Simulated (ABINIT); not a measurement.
# PbI2 (P-3m1): G0W0 with ABINIT, start to end, part 2 of 3

Aim: the G0W0 gap of PbI2 (P-3m1) on PBE, step by step.

ABINIT 10.8.3; PBE and many-body steps on it, plane waves. Known limits of the many-body steps: not at the basis limit; no spin-orbit coupling; coarse k mesh.

So far. Step 2 (Ground state): The gap is direct, at (0.000, 0.000, 0.500).

**3. Bands along the symmetry lines**

Level of this step: DFT, PBE, plane waves, norm-conserving pseudopotentials (ABINIT).

The cheap functional maps the bands first; the places of the edges decide which points the dearer methods must see.

The input, run.abi:

```
acell 3*1.0 Angstrom
rprim 
  4.554999999978 0.000000000005 0.000000000000
  -2.277499999993 3.944745714217 0.000000000000
  0.000000000000 0.000000000000 6.977000000000
ntypat 2
znucl 82 53
natom 3
typat 1 2 2
xred 
  0.000000000000 0.000000000000 0.000000000000
  0.333333333333 0.666666666667 0.265000000000
  0.666666666667 0.333333333333 0.735000000000
pp_dirpath "pseudos"
pseudos "Pb.upf, I.upf"
ecut 34
iscf -2
irdden 1
kptopt 0
nkpt 75
kpt 
  0.00000000 0.00000000 0.00000000
  0.06250000 0.00000000 0.00000000
  0.12500000 0.00000000 0.00000000
  0.18750000 0.00000000 0.00000000
  0.25000000 0.00000000 0.00000000
  0.31250000 0.00000000 0.00000000
  0.37500000 0.00000000 0.00000000
  0.43750000 0.00000000 0.00000000
  0.50000000 0.00000000 0.00000000
  0.47916667 0.04166667 0.00000000
  0.45833333 0.08333333 0.00000000
  0.43750000 0.12500000 0.00000000
  0.41666666 0.16666666 0.00000000
  0.39583333 0.20833333 0.00000000
  0.37500000 0.25000000 0.00000000
  0.35416666 0.29166666 0.00000000
  0.33333333 0.33333333 0.00000000
  0.29166666 0.29166666 0.00000000
  0.25000000 0.25000000 0.00000000
  0.20833333 0.20833333 0.00000000
  0.16666666 0.16666666 0.00000000
  0.12500000 0.12500000 0.00000000
  0.08333333 0.08333333 0.00000000
  0.04166667 0.04166667 0.00000000
  0.00000000 0.00000000 0.00000000
  0.00000000 0.00000000 0.06250000
  0.00000000 0.00000000 0.12500000
  0.00000000 0.00000000 0.18750000
  0.00000000 0.00000000 0.25000000
  0.00000000 0.00000000 0.31250000
  0.00000000 0.00000000 0.37500000
  0.00000000 0.00000000 0.43750000
  0.00000000 0.00000000 0.50000000
  0.06250000 0.00000000 0.50000000
  0.12500000 0.00000000 0.50000000
  0.18750000 0.00000000 0.50000000
  0.25000000 0.00000000 0.50000000
  0.31250000 0.00000000 0.50000000
  0.37500000 0.00000000 0.50000000
  0.43750000 0.00000000 0.50000000
  0.50000000 0.00000000 0.50000000
  0.47916667 0.04166667 0.50000000
  0.45833333 0.08333333 0.50000000
  0.43750000 0.12500000 0.50000000
  0.41666666 0.16666666 0.50000000
  0.39583333 0.20833333 0.50000000
  0.37500000 0.25000000 0.50000000
  0.35416666 0.29166666 0.50000000
  0.33333333 0.33333333 0.50000000
  0.29166666 0.29166666 0.50000000
  0.25000000 0.25000000 0.50000000
  0.20833333 0.20833333 0.50000000
  0.16666666 0.16666666 0.50000000
  0.12500000 0.12500000 0.50000000
  0.08333333 0.08333333 0.50000000
  0.04166667 0.04166667 0.50000000
  0.00000000 0.00000000 0.50000000
  0.50000000 0.00000000 0.50000000
  0.50000000 0.00000000 0.43750000
  0.50000000 0.00000000 0.37500000
  0.50000000 0.00000000 0.31250000
  0.50000000 0.00000000 0.25000000
  0.50000000 0.00000000 0.18750000
  0.50000000 0.00000000 0.12500000
  0.50000000 0.00000000 0.06250000
  0.50000000 -0.00000000 0.00000000
  0.33333333 0.33333333 0.50000000
  0.33333333 0.33333333 0.43750000
  0.33333333 0.33333333 0.37500000
  0.33333333 0.33333333 0.31250000
  0.33333333 0.33333333 0.25000000
  0.33333333 0.33333333 0.18750000
  0.33333333 0.33333333 0.12500000
  0.33333333 0.33333333 0.06250000
  0.33333333 0.33333333 0.00000000
istwfk *1
nband 43
nbdbuf 2
tolwfr 1e-08
nstep 40
prtwf 0
prtvol 0
indata_prefix "in"
outdata_prefix "out"
tmpdata_prefix "tmp"
```

Command:

```console
> OMP_NUM_THREADS=1 mpirun -n 4 abinit run.abi > log
```

Numbers of over 12 decimals in the logs are rounded to 6 here.

Log:

```text
.Version 10.8.3 of ABINIT. v10.8.2 released Aug 2026.

 Symmetries : space group P-3 m 1 (#164); Bravais hP (primitive hexag.)
[... echo of the input left out ...]
== DATASET  1 ==================================================================
-   mpi_nproc: 4, omp_nthreads: 1 (-1 if OMP is not activated)

--- !DatasetInfo
iteration_state: {dtset: 1, }
dimensions: {natom: 3, nkpt: 75, mband: 43, nsppol: 1, nspinor: 1, nspden: 1, mpw: 8051, }
cutoff_energies: {ecut:  34.0, pawecutdg:  -1.0, }
electrons: {nelect:   7.20000000E+01, charge:   0.00000000E+00, occopt:   1.00000000E+00, tsmear:   1.00000000E-02, }

 Real(R)+Recip(G) space primitive vectors, cartesian coordinates (Bohr,Bohr^-1):
 R(1)=  8.6077025  0.0000000  0.0000000  G(1)=  0.1161750  0.0670737  0.0000000
 R(2)= -4.3038513  7.4544890  0.0000000  G(2)=  0.0000000  0.1341474  0.0000000
 R(3)=  0.0000000  0.0000000 13.1846192  G(3)=  0.0000000  0.0000000  0.0758460
 Unit cell volume ucvol=  8.4600459E+02 bohr^3
 Angles (23,13,12)=  9.00000000E+01  9.00000000E+01  1.20000000E+02 degrees

 getcut: wavevector=  0.0000  0.0000  0.0000  ngfft=  48  48  72
         ecut(hartree)=     34.000   => boxcut(ratio)=   2.08046

--- Pseudopotential description ------------------------------------------------
- Pb Generated using ONCVPSP code by D. R. Hamann
- 82.00000  22.00000  220131                  znucl, zion, pspdat
12 -101130 3 -1 1692                          pspcod,pspxc,lmax,lloc,mmax
     nproj     2     2     2     1
  pspatm : epsatm=   27.21822286
         --- l  ekb(1:nproj) -->
             0   15.655587    1.914583
             1    7.187683    1.168328
             2    3.424574    0.432546
             3    9.337611
 pspatm: atomic psp has been read  and splines computed

- I Generated using ONCVPSP code by D. R. Hamann
- 53.00000  25.00000  220131                  znucl, zion, pspdat
12 -101130 3 -1 1188                          pspcod,pspxc,lmax,lloc,mmax
     nproj     2     2     2     2
  pspatm : epsatm=   25.72445091
         --- l  ekb(1:nproj) -->
[...]
pspatm: atomic psp has been read  and splines computed

--------------------------------------------------------------------------------

================================================================================
 prteigrs : about to open file out_EIG
 Non-SCF case, kpt    1 (  0.00000  0.00000  0.00000), residuals and eigenvalues=
  8.42E-09  7.67E-09  6.80E-09  2.50E-09  5.55E-09  3.16E-09  7.14E-09  3.06E-09
  5.74E-09  5.17E-09  3.42E-09  6.36E-09  6.52E-09  3.13E-09  4.22E-09  2.12E-09
  3.15E-09  1.76E-09  3.07E-09  6.95E-09  1.49E-09  8.28E-09  6.11E-09  8.71E-09
[...]
-6.2912E+00 -6.2912E+00 -4.9632E+00 -4.3328E+00 -4.3328E+00 -4.3327E+00
 -4.3327E+00 -4.3327E+00 -4.3327E+00 -2.8205E+00 -2.8204E+00 -2.8204E+00
 -1.4620E+00 -1.4620E+00 -1.4620E+00 -1.4610E+00 -1.4610E+00 -1.4605E+00
[...]
4.3991E-01
 Non-SCF case, kpt    3 (  0.12500  0.00000  0.00000), residuals and eigenvalues=
[...]
4.4198E-01
[...]
Non-SCF case, kpt   74 (  0.33333  0.33333  0.06250), residuals and eigenvalues=
[...]
4.8474E-01
 Non-SCF case, kpt   75 (  0.33333  0.33333  0.00000), residuals and eigenvalues=
[...]
5.3294E-02  5.3294E-02  6.0739E-02  8.6482E-02  8.6482E-02  1.2048E-01
  3.0444E-01  3.0444E-01  3.1484E-01  3.8340E-01  4.1121E-01  4.1121E-01
  4.8421E-01

--- !ResultsGS
iteration_state: {dtset: 1, }
comment   : Summary of ground state results
lattice_vectors:
- [  8.6077025,   0.0000000,   0.0000000, ]
- [ -4.3038513,   7.4544890,   0.0000000, ]
- [  0.0000000,   0.0000000,  13.1846192, ]
lattice_lengths: [   8.60770,    8.60770,   13.18462, ]
lattice_angles: [ 90.000,  90.000, 120.000, ] # degrees, (23, 13, 12)
lattice_volume:   8.4600459E+02
convergence: {deltae:  0.000E+00, res2:  0.000E+00, residm:  9.999E-09, diffor:  0.000E+00, }
etotal    :  -8.34905228E+02
entropy   :   0.00000000E+00
fermie    :   1.45798531E-01
cartesian_stress_tensor: null
pressure_GPa: null
xred      :
- [  0.0000E+00,   0.0000E+00,   0.0000E+00, Pb]
- [  3.3333E-01,   6.6667E-01,   2.6500E-01,  I]
- [  6.6667E-01,   3.3333E-01,   7.3500E-01,  I]
cartesian_forces: null
force_length_stats: {min: null, max: null, mean: null, }

 Integrated electronic density in atomic spheres:
 ------------------------------------------------
 Atom  Sphere_radius  Integrated_density
[...]
================================================================================

 ----iterations are completed or convergence reached----

 Mean square residual over all n,k,spin=   49.741E-10; max=  99.993E-10
 reduced coordinates (array xred) for    3 atoms
[...]
cartesian coordinates (angstrom) at end:
    1      0.000000     0.000000     0.000000
    2     -2.67e-12     2.629830     1.848905
    3      2.277500     1.314915     5.128095
 length scales=  1.889726125908  1.889726125908  1.889726125908 bohr
              =  1.000000000000  1.000000000000  1.000000000000 angstroms
 prteigrs : about to open file out_EIG
 Eigenvalues (hartree) for nkpt=  75  k points:
 kpt#   1, nband= 43, wtk=  1.00000, kpt=  0.0000  0.0000  0.0000 (reduced coord)
[...]
kpt#   2, nband= 43, wtk=  1.00000, kpt=  0.0625  0.0000  0.0000 (reduced coord)
[...]
kpt#   3, nband= 43, wtk=  1.00000, kpt=  0.1250  0.0000  0.0000 (reduced coord)
[...]
kpt#  74, nband= 43, wtk=  1.00000, kpt=  0.3333  0.3333  0.0625 (reduced coord)
[...]
0.41194    0.41194    0.48474
 kpt#  75, nband= 43, wtk=  1.00000, kpt=  0.3333  0.3333  0.0000 (reduced coord)
[...]
-0.44567   -0.44567   -0.44558   -0.27394   -0.27394   -0.12938    0.05329    0.05329
   0.06074    0.08648    0.08648    0.12048    0.30444    0.30444    0.31484    0.38340
   0.41121    0.41121    0.48421

== END DATASET(S) ==============================================================
================================================================================

 -outvars: echo values of variables after computation  --------
            nband          43
             nkpt          75
          spgroup         164
 [... the other variables as echoed above ...]

 Calculation completed.
```

Elapsed: 3.8 min, on 4 MPI ranks of Intel Xeon Platinum 8259CL at 2.50GHz (Skylake/Cascade Lake), shared host; peak memory 0.73 GiB; 15 min of CPU time.

This step gave:

```yaml
gap: 2.233 eV
k_of_the_valence_top: 0, 0, 0.5
k_of_the_conduction_bottom: 0, 0, 0.5
least_direct_gap: 2.233 eV
```

The gap is 2.233 eV, as in the run before at this level.

Electronic bands along the path, in eV, zero at the top of the highest filled band:

| point | band 33 | band 34 | band 35 | band 36 | band 37 | band 38 | band 39 | band 40 |
| --- | --- | --- | --- | --- | --- | --- | --- | --- |
| Γ | -1.02 | -0.93 | -0.93 | -0.71 | 2.48 | 3.38 | 3.38 | 6.42 |
| halfway | -1.71 | -0.76 | -0.73 | -0.23 | 2.85 | 3.65 | 3.75 | 5.90 |
| M | -2.09 | -1.56 | -0.78 | -0.38 | 2.89 | 3.72 | 4.76 | 5.13 |
| halfway | -2.29 | -1.50 | -1.30 | -0.50 | 3.61 | 3.98 | 4.69 | 5.60 |
| K | -2.31 | -1.61 | -1.61 | -0.69 | 4.32 | 4.32 | 4.60 | 6.47 |
| halfway | -1.38 | -1.31 | -0.73 | -0.27 | 3.35 | 3.54 | 3.87 | 6.18 |
| Γ | -1.02 | -0.93 | -0.93 | -0.71 | 2.48 | 3.38 | 3.38 | 6.42 |
| halfway | -1.11 | -0.82 | -0.82 | -0.27 | 2.36 | 3.28 | 3.28 | 6.56 |
| A | -1.16 | -0.76 | -0.76 | 0.00 | 2.23 | 3.19 | 3.19 | 6.47 |
| halfway | -1.54 | -1.35 | -0.97 | -0.44 | 3.17 | 3.79 | 4.03 | 6.12 |
| L | -1.73 | -1.34 | -1.14 | -0.66 | 3.25 | 3.77 | 4.17 | 5.85 |
| halfway | -2.20 | -0.93 | -0.85 | -0.39 | 3.39 | 3.70 | 3.99 | 6.40 |
| H | -2.66 | -0.77 | -0.77 | -0.08 | 3.39 | 3.39 | 4.19 | 7.10 |
| halfway | -1.77 | -1.18 | -1.07 | -0.21 | 3.19 | 3.89 | 4.07 | 6.21 |
| A | -1.16 | -0.76 | -0.76 | 0.00 | 2.23 | 3.19 | 3.19 | 6.47 |
| jump to L | -1.73 | -1.34 | -1.14 | -0.66 | 3.25 | 3.77 | 4.17 | 5.85 |
| halfway | -2.00 | -1.13 | -0.95 | -0.73 | 3.12 | 3.94 | 4.19 | 5.47 |
| M | -2.09 | -1.56 | -0.78 | -0.38 | 2.89 | 3.72 | 4.76 | 5.13 |
| jump to H | -2.66 | -0.77 | -0.77 | -0.08 | 3.39 | 3.39 | 4.19 | 7.10 |
| halfway | -2.51 | -1.16 | -1.16 | -0.37 | 3.84 | 3.84 | 4.40 | 6.70 |
| K | -2.31 | -1.61 | -1.61 | -0.69 | 4.32 | 4.32 | 4.60 | 6.47 |

**4. Empty states on the mesh, 3×3×2 mesh, 118 bands**

The sums over transitions need many empty states on a uniform mesh; this step solves for them.

The input, run.abi:

```
acell 3*1.0 Angstrom
rprim 
  4.554999999978 0.000000000005 0.000000000000
  -2.277499999993 3.944745714217 0.000000000000
  0.000000000000 0.000000000000 6.977000000000
ntypat 2
znucl 82 53
natom 3
typat 1 2 2
xred 
  0.000000000000 0.000000000000 0.000000000000
  0.333333333333 0.666666666667 0.265000000000
  0.666666666667 0.333333333333 0.735000000000
pp_dirpath "pseudos"
pseudos "Pb.upf, I.upf"
ecut 34
ngkpt 3 3 2
nshiftk 1
shiftk 0 0 0
kptopt 1
chksymbreak 0
iscf -2
irdden 1
istwfk *1
nband 118
nbdbuf 10
tolwfr 1e-09
nstep 60
prtvol 0
indata_prefix "in"
outdata_prefix "out"
tmpdata_prefix "tmp"
```

Log:

```text
.Version 10.8.3 of ABINIT. v10.8.2 released Aug 2026.

 Symmetries : space group P-3 m 1 (#164); Bravais hP (primitive hexag.)
[... echo of the input left out ...]
== DATASET  1 ==================================================================
-   mpi_nproc: 4, omp_nthreads: 1 (-1 if OMP is not activated)

--- !DatasetInfo
iteration_state: {dtset: 1, }
dimensions: {natom: 3, nkpt: 6, mband: 118, nsppol: 1, nspinor: 1, nspden: 1, mpw: 8051, }
cutoff_energies: {ecut:  34.0, pawecutdg:  -1.0, }
electrons: {nelect:   7.20000000E+01, charge:   0.00000000E+00, occopt:   1.00000000E+00, tsmear:   1.00000000E-02, }

 Real(R)+Recip(G) space primitive vectors, cartesian coordinates (Bohr,Bohr^-1):
 R(1)=  8.6077025  0.0000000  0.0000000  G(1)=  0.1161750  0.0670737  0.0000000
 R(2)= -4.3038513  7.4544890  0.0000000  G(2)=  0.0000000  0.1341474  0.0000000
 R(3)=  0.0000000  0.0000000 13.1846192  G(3)=  0.0000000  0.0000000  0.0758460
 Unit cell volume ucvol=  8.4600459E+02 bohr^3
 Angles (23,13,12)=  9.00000000E+01  9.00000000E+01  1.20000000E+02 degrees

 getcut: wavevector=  0.0000  0.0000  0.0000  ngfft=  48  48  72
         ecut(hartree)=     34.000   => boxcut(ratio)=   2.08046

--- Pseudopotential description ------------------------------------------------
- Pb Generated using ONCVPSP code by D. R. Hamann
- 82.00000  22.00000  220131                  znucl, zion, pspdat
12 -101130 3 -1 1692                          pspcod,pspxc,lmax,lloc,mmax
     nproj     2     2     2     1
  pspatm : epsatm=   27.21822286
         --- l  ekb(1:nproj) -->
             0   15.655587    1.914583
             1    7.187683    1.168328
             2    3.424574    0.432546
             3    9.337611
 pspatm: atomic psp has been read  and splines computed

- I Generated using ONCVPSP code by D. R. Hamann
- 53.00000  25.00000  220131                  znucl, zion, pspdat
12 -101130 3 -1 1188                          pspcod,pspxc,lmax,lloc,mmax
     nproj     2     2     2     2
  pspatm : epsatm=   25.72445091
         --- l  ekb(1:nproj) -->
[...]
pspatm: atomic psp has been read  and splines computed

--------------------------------------------------------------------------------

================================================================================
 prteigrs : about to open file out_EIG
 Non-SCF case, kpt    1 (  0.00000  0.00000  0.00000), residuals and eigenvalues=
  4.88E-10  4.48E-10  6.71E-10  5.19E-10  4.08E-10  3.73E-10  3.84E-10  3.86E-10
  4.46E-10  3.12E-10  2.72E-10  3.46E-10  4.60E-10  3.50E-10  5.03E-10  3.23E-10
  5.44E-10  3.97E-10  6.33E-10  4.50E-10  4.53E-10  6.22E-10  3.89E-10  7.18E-10
[...]
3.56E-09  4.73E-09  3.24E-06  6.25E-06  4.93E-07  4.48E-06
 -6.2912E+00 -6.2912E+00 -4.9632E+00 -4.3328E+00 -4.3328E+00 -4.3327E+00
 -4.3327E+00 -4.3327E+00 -4.3327E+00 -2.8205E+00 -2.8204E+00 -2.8204E+00
[...]
1.4101E+00  1.4170E+00  1.4170E+00  1.4261E+00  1.4541E+00  1.4541E+00
  1.4735E+00  1.4818E+00  1.4997E+00  1.4997E+00
 prteigrs : prtvol=0 or 1, do not print more k-points.

--- !ResultsGS
iteration_state: {dtset: 1, }
comment   : Summary of ground state results
lattice_vectors:
- [  8.6077025,   0.0000000,   0.0000000, ]
- [ -4.3038513,   7.4544890,   0.0000000, ]
- [  0.0000000,   0.0000000,  13.1846192, ]
lattice_lengths: [   8.60770,    8.60770,   13.18462, ]
lattice_angles: [ 90.000,  90.000, 120.000, ] # degrees, (23, 13, 12)
lattice_volume:   8.4600459E+02
convergence: {deltae:  0.000E+00, res2:  0.000E+00, residm:  9.959E-10, diffor:  0.000E+00, }
etotal    :  -8.34905228E+02
entropy   :   0.00000000E+00
fermie    :   1.45798531E-01
cartesian_stress_tensor: null
pressure_GPa: null
xred      :
- [  0.0000E+00,   0.0000E+00,   0.0000E+00, Pb]
- [  3.3333E-01,   6.6667E-01,   2.6500E-01,  I]
- [  6.6667E-01,   3.3333E-01,   7.3500E-01,  I]
cartesian_forces: null
force_length_stats: {min: null, max: null, mean: null, }

 Integrated electronic density in atomic spheres:
 ------------------------------------------------
 Atom  Sphere_radius  Integrated_density
[...]
================================================================================

 ----iterations are completed or convergence reached----

 Mean square residual over all n,k,spin=   48.790E-11; max=  99.591E-11
 reduced coordinates (array xred) for    3 atoms
[...]
0.333333333333      0.666666666667      0.265000000000
       0.666666666667      0.333333333333      0.735000000000

 cartesian coordinates (angstrom) at end:
    1      0.000000     0.000000     0.000000
    2     -2.67e-12     2.629830     1.848905
    3      2.277500     1.314915     5.128095
 length scales=  1.889726125908  1.889726125908  1.889726125908 bohr
              =  1.000000000000  1.000000000000  1.000000000000 angstroms
 prteigrs : about to open file out_EIG
 Eigenvalues (hartree) for nkpt=   6  k points:
 kpt#   1, nband=118, wtk=  0.05556, kpt=  0.0000  0.0000  0.0000 (reduced coord)
[...]
1.28131    1.31342    1.31875    1.31875    1.35444    1.35444    1.36212    1.38238
   1.40563    1.40654    1.40654    1.41013    1.41013    1.41697    1.41697    1.42614
   1.45408    1.45408    1.47350    1.48179    1.49971    1.49972
 prteigrs : prtvol=0 or 1, do not print more k-points.

== END DATASET(S) ==============================================================
================================================================================

 -outvars: echo values of variables after computation  --------
            nband         118
             nkpt           6
          spgroup         164
 [... the other variables as echoed above ...]

 Calculation completed.
```

It took 2.1 min on 4 MPI ranks; peak memory 0.44 GiB; 8.4 min of CPU time.

This step gave:

| Quantity | Value |
| --- | --- |
| gap | 2.233 eV |
| k of the valence top | 0, 0, 0.5 |
| k of the conduction bottom | 0, 0, 0.5 |
| least direct gap | 2.233 eV |
| k points computed | 6 |
| lowest point of the top converged band, above the valence top | 34.23 eV |

On this mesh the gap is 2.233 eV.

(Part 2 of 3 ends here.)

[Paths, hosts, dates, memory and timing lines, banners, echoed tables and standing remarks are left out of the program output.]

[Logs are printed without paths, hosts, clocks, repeated set-up lines and the standing remarks that a program may print on its own settings, such as how far it seeks lower states.]

[Runs of the session that timed out or met a known fault of the program may be left out.]

[Hosts, paths, dates, database ids (printed as entryN), source tags and the programs' standing remarks are cut or masked in the printed files.]

[G0W0 gaps are taken among the corrected bands and points alone; a level outside them can change the order at an edge.]

[Where the unnamed code stands beside ABINIT at settings called matched, ABINIT's density can come from a denser mesh and the files from another edition; pairs whose starting gaps differed by over 0.03 eV were left out, so agreement reads better than it is.]
